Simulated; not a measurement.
# V_Cl in SrCl2 (Fm-3m): charge-transition levels and formation energies

Aim: at which Fermi levels does V_Cl in SrCl2 (Fm-3m) change its charge? The model is a cell of 24 host atoms with 1 Cl taken out.

Main program and level: unnamed code; place-levels on PBE0 runs: charge-transition levels and formation energies with image-charge correction and potential alignment at the atomic sites.

In doubt: a hybrid run on one k-point (in some of the runs), which bears on gaps, levels and energies.

## 1. The structure

The cell holds 23 atoms: 8 Sr and 15 Cl. Cell: a = 9.954 Å, b = 9.954 Å, c = 9.954 Å, α = 60.0°, β = 60.0°, γ = 60.0°. It derives from SrCl2 (space group Fm-3m). Nearest the centre at fractional (0.375, 0.375, 0.375): Sr15 at 3.05 Å, Sr9 at 3.05 Å, Sr18 at 3.05 Å, Sr21 at 3.05 Å, Cl14 at 3.52 Å, Cl5 at 3.52 Å, Cl8 at 3.52 Å, Cl11 at 3.52 Å.

Structure file:

```xyz
23
Lattice="0.0000 7.0388 7.0388 7.0388 0.0000 7.0388 7.0388 7.0388 0.0000" Properties=species:S:1:pos:R:3 pbc="T T T"
Sr    0.0000    0.0000    0.0000
Cl    1.7597    1.7597    1.7597
Sr    3.5194    3.5194    0.0000
Cl    8.7985    8.7985    5.2791
Cl    5.2791    5.2791    1.7597
Sr    3.5194    0.0000    3.5194
Cl    8.7985    5.2791    8.7985
Cl    5.2791    1.7597    5.2791
Sr    7.0388    3.5194    3.5194
Cl   12.3179    8.7985    8.7985
Cl    8.7985    5.2791    5.2791
Sr    0.0000    3.5194    3.5194
Cl    5.2791    8.7985    8.7985
Cl    1.7597    5.2791    5.2791
Sr    3.5194    7.0388    3.5194
Cl    8.7985   12.3179    8.7985
Cl    5.2791    8.7985    5.2791
Sr    3.5194    3.5194    7.0388
Cl    8.7985    8.7985   12.3179
Cl    5.2791    5.2791    8.7985
Sr    7.0388    7.0388    7.0388
Cl   12.3179   12.3179   12.3179
Cl    8.7985    8.7985    8.7985
```

The host's dielectric constants go in as inputs: 3.02 for the electrons alone, 7.80 with the ions, from a response run on this crystal (DFPT, PBEsol) at that run's own cell.

The cell's shortest repeat is 10.0 Å.

## 2. Charge states

Levels follow from differences of total energies between charge states.

The cell holds 1 electron more than the neutral one, with a uniform background that keeps it neutral on the whole.

One state's input; the others differ in charge, spin, start and seed, and in occupations where the table says so.

Input file qm1.ideal/input.yaml:

```yaml
crystal:
  lattice:
    - [0.0, 3.51938633, 3.51938633]
    - [3.51938633, 0.0, 3.51938633]
    - [3.51938633, 3.51938633, 0.0]
  atoms:
    - { symbol: Sr, position: [0.0, 0.0, 0.0] }
    - { symbol: Cl, position: [0.75, 0.75, 0.75] }
    - { symbol: Cl, position: [0.25, 0.25, 0.25] }
  supercell: [2, 2, 2]
  defects: [{ vacancy: 1 }]
total_charge: -1
basis:
  ecutwfc: 420
  xc_grid: 2
hamiltonian:
  xc: pbe
kpoints:
  mp_grid: { grid: [1, 1, 1] }
scf:
  occupations: { method: fermi_dirac, width: 0.01 }
  max_iter: 100
output:
  forces: true
  charged_corrections:
    epsilon: 3.02
    static_epsilon: 7.8
    defect_position: [0.375, 0.375, 0.375]
  eigenvalues: true
checkpoint:
  write: "../qm1.ideal.run"
  compress: false
  write_wavefunctions: false
  write_every: 100000
```

On the command line:

```bash
dft run input.yaml --threads 4 --pin off --max-ram 9420MiB --backend cpu --events-out ev --progress --plain --runs-dir out
```

Exact exchange opens the gap and lessens the self-interaction that spreads bound carriers; this run is a single point, since a relaxation would cost many times more.

The run of this state that the levels use, under PBE0:

Input file qm1.hyb/input.yaml:

```yaml
crystal:
  checkpoint: "../qm1.relax.run"
  host: checkpoint
total_charge: -1
basis:
  ecutwfc: 420
  xc_grid: 2
hamiltonian:
  xc: pbe0
kpoints:
  mp_grid: { grid: [1, 1, 1] }
scf:
  occupations: { method: fixed }
  max_iter: 100
output:
  forces: true
  charged_corrections:
    epsilon: 3.02
    static_epsilon: 7.8
    defect_position: [0.375, 0.375, 0.375]
  eigenvalues: true
  eigenstates: { localisation: true }
  populations: true
checkpoint:
  read: "../qm1.relax.run"
  write: "../qm1.hyb.run"
  compress: false
  write_wavefunctions: false
  write_every: 100000
```

First single points under PBE at the zone centre alone; times on 4 threads of Arm Neoverse V1, shared host:

```csv
charge,moment (μB),occupations,outcome,time
−1,0,fermi-dirac,converged,2.8 s
0,1,fermi-dirac,converged,5.5 s
```

Relaxations under PBE at the zone centre alone; times on 4 threads of Arm Neoverse V1, shared host:

```csv
charge,moment (μB),occupations,outcome,steps,largest displacement against the far atoms (Å),time
−1,0,fixed,converged,4,0.12,6.6 s
0,1,fixed,converged,4,0.08,14 s
```

Single points under PBE0 at the zone centre alone; times on 4 threads of Arm Neoverse V1, shared host:

| charge | moment (μB) | occupations | outcome | time |
| --- | --- | --- | --- | --- |
| −1 | 0 | fixed | converged | 22 s |
| 0 | 1 | fixed | converged | 49 s |

Distances (Å) from the ideal centre to the nearest atoms after relaxation with PBE:

```csv
charge,moment (μB),1.,2.,3.,4.,5.,6.
−1,0,Sr 2.93,Sr 2.93,Sr 2.94,Sr 2.96,Cl 3.53,Cl 3.53
0,1,Sr 3.06,Sr 3.06,Sr 3.06,Sr 3.07,Cl 3.43,Cl 3.43
```

## 3. place-levels, PBE, the zone centre alone

Input file levels.ideal.yaml:

```yaml
host:
  run: host.ideal.run
states: [qm1.ideal.run, q0_M1.ideal.run]
chemical_potentials:
  Cl:
    energy: -1079.444193
    dataset: "<sha256 of the dataset>"
```

On the command line:

```bash
dft place-levels levels.ideal.yaml -- --threads 4 --pin off --max-ram 9420MiB
```

Numbers of over 12 decimals in the logs are rounded to 6 here.

Log:

```text
(0/-1) 5.024 eV above the valence edge, 0.206 eV under the conduction edge
formation energy of charge 0: +4.237 eV with the Fermi level at the valence edge
formation energy of charge -1: +9.261 eV with the Fermi level at the valence edge
  edges by pbe, gap 5.230 eV; the host is sampled to repeats of 9.95 Å
[... the lines on each state left out ...]
```

Run time: 0.06 s. Hardware: 4 threads of Arm Neoverse V1, shared host.

Under PBE the gap is 5.23 eV, (0/−1) 5.02 eV.

## 4. Another choice

In this try the input is made faulty on purpose, to show what that does.

A choice is tested by changing it alone.

levels.ideal.try.yaml is levels.ideal.yaml with these lines changed:

```diff
+epsilon: 1.0001
+static_epsilon: 1.0001
```

On the command line:

```bash
dft place-levels levels.ideal.try.yaml -- --threads 4 --pin off --max-ram 9420MiB
```

Log:

```text
(0/-1) 5.361 eV above the valence edge (+6.095 eV without the band-filling correction), in the conduction band
formation energy of charge 0: +4.237 eV with the Fermi level at the valence edge
formation energy of charge -1: +9.599 eV with the Fermi level at the valence edge
  edges by pbe, gap 5.230 eV; the host is sampled to repeats of 9.95 Å
[... the lines on each state left out ...]
```

Elapsed: 0.06 s, on 4 threads of Arm Neoverse V1, shared host.

The change: no screening of the image charge.

Levels in eV above the valence top; the changed ones are not the defect's:

|  | gap (eV) | (0/−1) |
| --- | --- | --- |
| changed | 5.23 | 5.36 |
| as set up | 5.23 | 5.02 |

The largest shift is 0.34 eV, band-filling terms included.

## 5. Levels against the band edges, PBE, the zone centre alone

levels.relax.yaml is levels.ideal.try.yaml with these lines changed:

```diff
-  run: host.ideal.run
-states: [qm1.ideal.run, q0_M1.ideal.run]
+  run: host.relax.run
+states: [qm1.relax.run, q0_M1.relax.run]
-epsilon: 1.0001
-static_epsilon: 1.0001
```

On the command line:

```bash
dft place-levels levels.relax.yaml -- --threads 4 --pin off --max-ram 9420MiB
```

Log:

```text
(0/-1) 4.624 eV above the valence edge, 0.607 eV under the conduction edge
formation energy of charge 0: +4.192 eV with the Fermi level at the valence edge
formation energy of charge -1: +8.816 eV with the Fermi level at the valence edge
  edges by pbe, gap 5.230 eV; the host is sampled to repeats of 9.95 Å
[... the lines on each state left out ...]
```

Elapsed: 0.06 s, on 4 threads of Arm Neoverse V1, shared host.

Under PBE the gap is 5.23 eV, (0/−1) 4.62 eV.

## 6. A changed set-up

In this try the input is made faulty on purpose, to show what that does.

Another version of the file is tried.

levels.relax.try.yaml is levels.relax.yaml with these lines changed:

```diff
-  run: host.relax.run
+  run: qm1.relax.run
```

On the command line:

```bash
dft place-levels levels.relax.try.yaml -- --threads 4 --pin off --max-ram 9420MiB
```

Log:

```text
Error: host (qm1.relax.run): the run's cell bears a charge of -1 e: a host is neutral
```

Run time: 0.02 s. Hardware: 4 threads of Arm Neoverse V1, shared host.

The change: a defect cell named as host.

The command refused this file.

## 7. Levels against the band edges, PBE, one point at (¼, ¼, ¼)

The energy is taken again at one point at (¼, ¼, ¼), on the same structure.

qm1.quarter/input.yaml, as its differences from qm1.hyb/input.yaml of step 2:

```diff
@@ -8,5 +8,5 @@
 hamiltonian:
-  xc: pbe0
+  xc: pbe
 kpoints:
-  mp_grid: { grid: [1, 1, 1] }
+  mp_grid: { grid: [1, 1, 1], shift: [0.25, 0.25, 0.25] }
 scf:
@@ -25,3 +25,3 @@
   read: "../qm1.relax.run"
-  write: "../qm1.hyb.run"
+  write: "../qm1.quarter.run"
   compress: false
```

Elapsed: 5.8 s, on 4 threads; peak memory 0.83 GiB; 21 s of CPU time.

levels.quarter.yaml is levels.relax.try.yaml with these lines changed:

```diff
-  run: qm1.relax.run
-states: [qm1.relax.run, q0_M1.relax.run]
+  run: host.quarter.run
+states: [qm1.quarter.run, q0_M1.quarter.run]
+geometry_from:
+  qm1.quarter.run: qm1.relax.run
+  q0_M1.quarter.run: q0_M1.relax.run
```

On the command line:

```bash
dft place-levels levels.quarter.yaml -- --threads 4 --pin off --max-ram 9420MiB
```

Log:

```text
(0/-1) 4.856 eV above the valence edge, 0.381 eV under the conduction edge
formation energy of charge 0: +4.349 eV with the Fermi level at the valence edge
formation energy of charge -1: +9.205 eV with the Fermi level at the valence edge
  edges by pbe, gap 5.237 eV; the host is sampled to repeats of 9.95 Å
[... the lines on each state left out ...]
```

Wall time 0.09 s (4 threads of Arm Neoverse V1, shared host).

Under PBE the gap is 5.24 eV, (0/−1) 4.86 eV.

## 8. A changed set-up

The levels are placed again with one choice changed, to see how much they rest on it.

levels.quarter.try.yaml is levels.quarter.yaml with these lines changed:

```diff
+epsilon: 1.0001
+static_epsilon: 1.0001
```

On the command line:

```bash
dft place-levels levels.quarter.try.yaml -- --threads 4 --pin off --max-ram 9420MiB
```

Log:

```text
[...]
formation energy of charge 0: +4.349 eV with the Fermi level at the valence edge
formation energy of charge -1: +9.793 eV with the Fermi level at the valence edge
  edges by pbe, gap 5.237 eV; the host is sampled to repeats of 9.95 Å
[... the lines on each state left out ...]
```

Elapsed: 0.09 s, on 4 threads of Arm Neoverse V1, shared host.

The change: no screening of the image charge.

Levels in eV above the valence top; the changed ones are not the defect's:

```csv
,gap (eV),(0/−1)
changed,5.24,5.44
as set up,5.24,4.86
```

The largest shift is 0.59 eV, band-filling terms included.

## 9. Placing the levels, PBE, a 2×2×2 shifted mesh

The energy is taken again at a 2×2×2 shifted mesh, on the same structure.

Input file qm1.mesh/input.yaml:

```yaml
crystal:
  checkpoint: "../qm1.relax.run"
  host: checkpoint
total_charge: -1
basis:
  ecutwfc: 420
  xc_grid: 2
hamiltonian:
  xc: pbe
kpoints:
  mp_grid: { grid: [2, 2, 2], shift: [0.5, 0.5, 0.5] }
scf:
  occupations: { method: fixed }
  max_iter: 100
output:
  forces: true
  charged_corrections:
    epsilon: 3.02
    static_epsilon: 7.8
    defect_position: [0.375, 0.375, 0.375]
  eigenvalues: true
checkpoint:
  read: "../qm1.relax.run"
  write: "../qm1.mesh.run"
  compress: false
  write_wavefunctions: false
  write_every: 100000
```

The job ended after 19 s (4 threads; peak memory 1.7 GiB).

Input file levels.mesh.yaml:

```yaml
host:
  run: host.mesh.run
states: [qm1.mesh.run, q0_M1.mesh.run]
geometry_from:
  qm1.mesh.run: qm1.relax.run
  q0_M1.mesh.run: q0_M1.relax.run
chemical_potentials:
  Cl:
    energy: -1079.444193
    dataset: "<sha256 of the dataset>"
```

On the command line:

```bash
dft place-levels levels.mesh.yaml -- --threads 4 --pin off --max-ram 9420MiB
```

Log:

```text
(0/-1) 5.072 eV above the valence edge, 0.168 eV under the conduction edge
formation energy of charge 0: +4.438 eV with the Fermi level at the valence edge
formation energy of charge -1: +9.510 eV with the Fermi level at the valence edge
  edges by pbe, gap 5.240 eV; the host is sampled to repeats of 19.91 Å
[... the lines on each state left out ...]
```

Wall time 0.09 s (4 threads).

Under PBE the gap is 5.24 eV, (0/−1) 5.07 eV.

## 10. A changed set-up

The levels are placed again with one choice changed, to see how much they rest on it.

levels.mesh.try.yaml is levels.mesh.yaml with these lines changed:

```diff
+epsilon: 3.02
+static_epsilon: 3.02
```

On the command line:

```bash
dft place-levels levels.mesh.try.yaml -- --threads 4 --pin off --max-ram 9420MiB
```

Log:

```text
[...]
formation energy of charge 0: +4.438 eV with the Fermi level at the valence edge
formation energy of charge -1: +9.788 eV with the Fermi level at the valence edge
  edges by pbe, gap 5.240 eV; the host is sampled to repeats of 19.91 Å
[... the lines on each state left out ...]
```

The job ended after 0.09 s (4 threads of Arm Neoverse V1, shared host).

The change: the electronic dielectric constant for relaxed ions.

Levels in eV above the valence top; the changed ones are not the defect's:

```
           gap (eV)  (0/−1)
  changed      5.24    5.35
as set up      5.24    5.07
```

The largest shift is 0.28 eV, band-filling terms included.

## 11. Placing the levels, PBE, a 2×2×2 Γ-centred mesh

The energy is taken again at a 2×2×2 Γ-centred mesh, on the same structure.

qm1.mesh0/input.yaml, as its differences from qm1.mesh/input.yaml of step 9:

```diff
@@ -10,3 +10,3 @@
 kpoints:
-  mp_grid: { grid: [2, 2, 2], shift: [0.5, 0.5, 0.5] }
+  mp_grid: { grid: [2, 2, 2] }
 scf:
@@ -23,3 +23,3 @@
   read: "../qm1.relax.run"
-  write: "../qm1.mesh.run"
+  write: "../qm1.mesh0.run"
   compress: false
```

It took 15 s on 4 threads; peak memory 2 GiB.

Input file levels.mesh0.yaml:

```yaml
host:
  run: host.mesh0.run
states: [qm1.mesh0.run, q0_M1.mesh0.run]
geometry_from:
  qm1.mesh0.run: qm1.relax.run
  q0_M1.mesh0.run: q0_M1.relax.run
chemical_potentials:
  Cl:
    energy: -1079.444193
    dataset: "<sha256 of the dataset>"
```

On the command line:

```bash
dft place-levels levels.mesh0.yaml -- --threads 4 --pin off --max-ram 9420MiB
```

Log:

```text
(0/-1) 5.083 eV above the valence edge, 0.157 eV under the conduction edge
formation energy of charge 0: +4.438 eV with the Fermi level at the valence edge
formation energy of charge -1: +9.522 eV with the Fermi level at the valence edge
  edges by pbe, gap 5.240 eV; the host is sampled to repeats of 19.91 Å
[... the lines on each state left out ...]
```

The job ended after 0.09 s (4 threads).

Under PBE the gap is 5.24 eV, (0/−1) 5.08 eV.

## 12. What a wrong or other choice does

Another version of the file is tried.

levels.mesh0.try.yaml is levels.mesh0.yaml with these lines changed:

```diff
+defect_position:
+  qm1.mesh0.run: [0.675, 0.675, 0.675]
```

On the command line:

```bash
dft place-levels levels.mesh0.try.yaml -- --threads 4 --pin off --max-ram 9420MiB
```

Log:

```text
Error: states: the alignment at the far atoms does not stand for every charged run (states[0] (qm1.mesh0.run): no potential alignment: what the cell's atoms and the host's sites leave over but for strayed atoms and the sites that these left (strays included: [...]
```

Wall time 0.09 s (4 threads of Arm Neoverse V1, shared host).

The change: the charge placed away from the defect.

The command refused this file.

## 13. place-levels, PBE, a 3×3×3 Γ-centred mesh

The energy is taken again at a 3×3×3 Γ-centred mesh, on the same structure.

qm1.mesh3/input.yaml, as its differences from qm1.mesh0/input.yaml of step 11:

```diff
@@ -10,3 +10,3 @@
 kpoints:
-  mp_grid: { grid: [2, 2, 2] }
+  mp_grid: { grid: [3, 3, 3] }
 scf:
@@ -23,3 +23,3 @@
   read: "../qm1.relax.run"
-  write: "../qm1.mesh0.run"
+  write: "../qm1.mesh3.run"
   compress: false
```

It took 58 s on 4 threads; peak memory 2.2 GiB.

Input file levels.mesh3.yaml:

```yaml
host:
  run: host.mesh3.run
states: [qm1.mesh3.run, q0_M1.mesh3.run]
geometry_from:
  qm1.mesh3.run: qm1.relax.run
  q0_M1.mesh3.run: q0_M1.relax.run
chemical_potentials:
  Cl:
    energy: -1079.444193
    dataset: "<sha256 of the dataset>"
```

On the command line:

```bash
dft place-levels levels.mesh3.yaml -- --threads 4 --pin off --max-ram 9420MiB
```

Log:

```text
(0/-1) 5.072 eV above the valence edge, 0.168 eV under the conduction edge
formation energy of charge 0: +4.438 eV with the Fermi level at the valence edge
formation energy of charge -1: +9.510 eV with the Fermi level at the valence edge
  edges by pbe, gap 5.240 eV; the host is sampled to repeats of 29.86 Å
[... the lines on each state left out ...]
```

Run time: 0.1 s. Hardware: 4 threads.

Under PBE the gap is 5.24 eV, (0/−1) 5.07 eV.

(Part 1 of 2 ends here.)

[Logs are printed without paths, hosts, clocks, repeated set-up lines and the standing remarks that a program may print on its own settings, such as how far it seeks lower states.]

[Hosts, paths, dates, database ids (printed as entryN), source tags and the programs' standing remarks are cut or masked in the printed files.]

[Where a table of states has a column of steps, it counts the stored structures, which are thinned; the runs took as many ionic steps or more.]

[A defect's name tells the site on which it was built; relaxed atoms can leave that site.]

[For some hosts the program warned that the k-mesh of the response run may be too coarse for force constants and the static dielectric constant; such warnings are not shown here.]
